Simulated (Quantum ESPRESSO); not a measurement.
# Density vectors, real-space grid and wave-function memory for a plane-wave calculation of SiNi

Orthorhombic nickel monosilicide, SiNi in space group Pnma, is a contact material in silicon transistors. Anyone who plans plane-wave calculations on it, perhaps as a first step towards larger interface cells, needs to know what the chosen cutoffs cost. How many reciprocal-lattice vectors does the density need, how fine must the real-space grid be, and how much memory do the wave functions take? The first pass through the numbers contains an error, which a check exposes and which is then put right.

## Counting vectors in a sphere

A function with the period of the crystal is a sum of plane waves $e^{i\mathbf G\cdot\mathbf r}$. A cutoff $E$ keeps those with

$$\frac{\hbar^2G^2}{2m_0}\le E,$$

which fill a sphere of radius $G=\sqrt{E/(\hbar^2/2m_0)}$. Each lattice vector owns a volume $(2\pi)^3/V$ of reciprocal space. If the count is replaced by a ratio of volumes, which is the one approximation here, then

$$N=\frac{4\pi G^3/3}{(2\pi)^3/V}=\frac{VG^3}{6\pi^2}.$$

The true count scatters about this value, because lattice points near the surface are either in or out. The relative scatter shrinks as the cell grows.

The cell is that of the calculation, whose starting structure came from the Crystallography Open Database.

| quantity | symbol | value | unit | origin |
| --- | --- | --- | --- | --- |
| volume of the cell | $V$ | 96.79 | Å³ | from the cell |
| length of cell vector 1 | $∣a_1∣$ | 5.173 | Å | from the cell |
| length of cell vector 2 | $∣a_2∣$ | 3.338 | Å | from the cell |
| length of cell vector 3 | $∣a_3∣$ | 5.605 | Å | from the cell |
| cutoff of the wave functions | $E_c$ | 544.2 | eV | setting of the run |
| cutoff of the density | $E_\rho$ | 3810 | eV | setting of the run |
| potentials | $\text{set}$ | GBRV 1.5 PBE | – | setting of the run |
| states at each k-point | $N_b$ | 57 | – | computed [1] |
| irreducible k-points | $N_k$ | 120 | – | computed [1] |
| spin channels | $N_s$ | 2 | – | setting of the run |
| hardware | $\text{host}$ | Intel(R) Xeon(R) 6975P-C (Granite Rapids), 4 processes in 4 pools of k-points | – | computed [1] |

[1] Computed: Quantum ESPRESSO 7.5, DFT, PBE, plane waves with GBRV 1.5 PBE potentials, no spin-orbit coupling.

Constants: $\hbar^2/2m_0$ = 3.81 eV Å².

With the cutoff of 544.2 eV, the number of vectors is

$$N_G=\frac{96.79\ \text{Å}^3}{6\pi^2}\left(\frac{544.2\ \text{eV}}{3.81\ \text{eV Å}^2}\right)^{3/2}=2790.$$

## The grid

The grid must carry every component of the density. Its sphere has the radius

$$G_\rho=\sqrt{\frac{3810\ \text{eV}}{3.81\ \text{eV Å}^2}}=31.623\ \text{Å}^{-1}.$$

A reciprocal-lattice vector obeys $\mathbf G\cdot\mathbf a_i=2\pi m_i$ with integer $m_i$, so that $|m_i|\le G_\rho|a_i|/2\pi$. The three bounds are

$$m_1=\frac{31.623\times5.173}{2\pi}=26.04,$$

$$m_2=\frac{31.623\times3.338}{2\pi}=16.80,$$

$$m_3=\frac{31.623\times5.605}{2\pi}=28.21.$$

Each bound is rounded down to an integer. The indices from $-m_i$ to $m_i$ then need $2m_i+1$ points, here 53, 33 and 57. Fast Fourier transforms work best on lengths with small prime factors, so each number is raised to the next one with no prime factor above 5:

$$n_1=54,\qquad n_2=36,\qquad n_3=60.$$

## A sphere too small for its box

For an orthogonal cell the density sphere should touch the faces of the box of indices. A sphere in its enclosing cube fills $\pi/6$ of it, about 0.52, and stretching the axes leaves this share unchanged. Rounding the grid upwards lowers it somewhat. Yet 2790 vectors on a grid of $54\times36\times60$ points would fill only two to three per cent.

The two steps used different spheres. The grid was built for the density, with 3810 eV, but the vectors were counted with 544.2 eV, the cutoff of the wave functions. The density reaches further. A wave function times its conjugate contains differences of two vectors, up to twice the radius of the wave-function sphere, and so needs $E_\rho=4E_c$. The ultrasoft potentials used here add augmentation charges near the nuclei, which vary more sharply and call for a larger ratio. The run has

$$\frac{E_\rho}{E_c}=\frac{3810}{544.2}=7.00.$$

With the proper radius the count becomes

$$N_G=\frac{VG_\rho^3}{6\pi^2}=\frac{96.79\times31.623^3}{6\pi^2}=\frac{3.061\times10^{6}}{6\pi^2}=51690,$$

and the filled share of the grid is

$$f=\frac{51690}{54\times36\times60}=0.443,$$

which lies below $\pi/6$ by an amount that the rounding of the grid explains.

## Memory of the wave functions

The smaller sphere does have its use here. The number of plane waves at each k-point follows from the ratio of the cutoffs:

$$N_{pw}=\frac{N_G}{(E_\rho/E_c)^{3/2}}=\frac{51690}{7.00^{3/2}}=2790.$$

The faulty step had thus counted the plane waves of a wave function.

A complex number in double precision takes 16 bytes. The states at one k-point and one spin need

$$16N_{pw}N_b=16\times2790\times57=2.544\times10^{6}\ \text{bytes},$$

and all k-points and both spins together need

$$M_\psi=\frac{16\times2790\times57\times120\times2}{2^{20}}=582\ \text{MiB}.$$

This total belongs to a spin-polarised run. It started from antiferromagnetic moments on the nickel atoms, which vanished on the way to self-consistency, so the second spin channel merely repeats the first. A single start does not rule out other magnetic orders. If SiNi is treated as non-magnetic, however, one channel is enough, and with the same k-points and states the wave functions need only half of this memory.

On the same k-point mesh the need is lower still. The antiferromagnetic pattern reduced the symmetry of the crystal, and the 120 irreducible k-points are more than the full symmetry would leave. The 57 states, which the table lists as computed, are in fact a number set for the run, and they include empty states.

## Against the program's figures

| quantity | this estimate | held against | unit | estimate less reference |
| --- | --- | --- | --- | --- |
| vectors of the density, against the program's count | 51690 | 51577 (a) | – | +110 (+0.2 %) |
| grid along vector 1, against the grid used | 54 | 54 (a) | – | 0 |
| grid along vector 2, against the grid used | 36 | 36 (a) | – | 0 |
| grid along vector 3, against the grid used | 60 | 60 (a) | – | 0 |
| wave functions, beside the peak memory of the run | 582 | 1100 (a) | MiB | −518 (−47 %) |

(a) Full calculation, as in [1].

The vector count agrees with the program's within the scatter expected of a volume estimate. The grid agrees exactly along all three axes. These are tests of the counting; they do not show whether the cutoffs are high enough for a converged energy.

The memory figures describe different things. The estimate covers the wave functions alone, whereas the reference is the peak of the whole run, which is 518 MiB higher. The peak also includes grids, augmentation tables, the mixing history and work arrays. One complex array on the full grid takes only about 2 MiB, so it would take a few hundred of them to make up the difference. Parallel work over k-points favours such a multiplication, since each of the four processes needs its own density grids. This is an argument about size and not a breakdown of the peak. Wave functions may also be kept on disk, in which case other arrays fill still more of it. The 582 MiB is therefore what the wave functions of this spin-polarised run need for storage. It is not the requirement of a non-magnetic calculation, which is less than half as large on the same mesh with the same number of states, and it cannot serve as a forecast of the program's peak.

## What limits the estimate

For this run the cutoffs are settings and carry no doubt. In an estimate made beforehand, two properties of the material are uncertain: the volume, as long as the cell is not relaxed, and the magnetic state, which decides whether one spin channel is enough. Both $N_G$ and $M_\psi$ are proportional to $V$ when the other inputs are held fixed, so a volume wrong by a few per cent shifts them by the same few per cent. The grid moves only in steps and may not change at all.

The cutoffs act more strongly, through $N_G\propto E_\rho^{3/2}$ and $M_\psi\propto E_c^{3/2}$: ten per cent more cutoff means about 15 per cent more vectors or memory. Raising $E_\rho$ alone adds work only on the grid, while raising $E_c$ makes every matrix operation dearer. The memory is also proportional to the numbers of states, k-points and spins, so a change of k-point mesh can easily outweigh any error in the volume. So can the treatment of spin: a calculation without spin polarisation halves the memory, and it saves more where a magnetic starting pattern would have lowered the symmetry. The vector count and the grid do not depend on this choice.

Measured cost: 3.4 min on 4 MPI ranks of Intel Xeon 6975P-C (Granite Rapids), shared host (Quantum ESPRESSO's pw.x, SCF, PBE, spin-polarised, SiNi, 8 atoms, k-mesh 6×10×6, cutoff 544.2 eV).
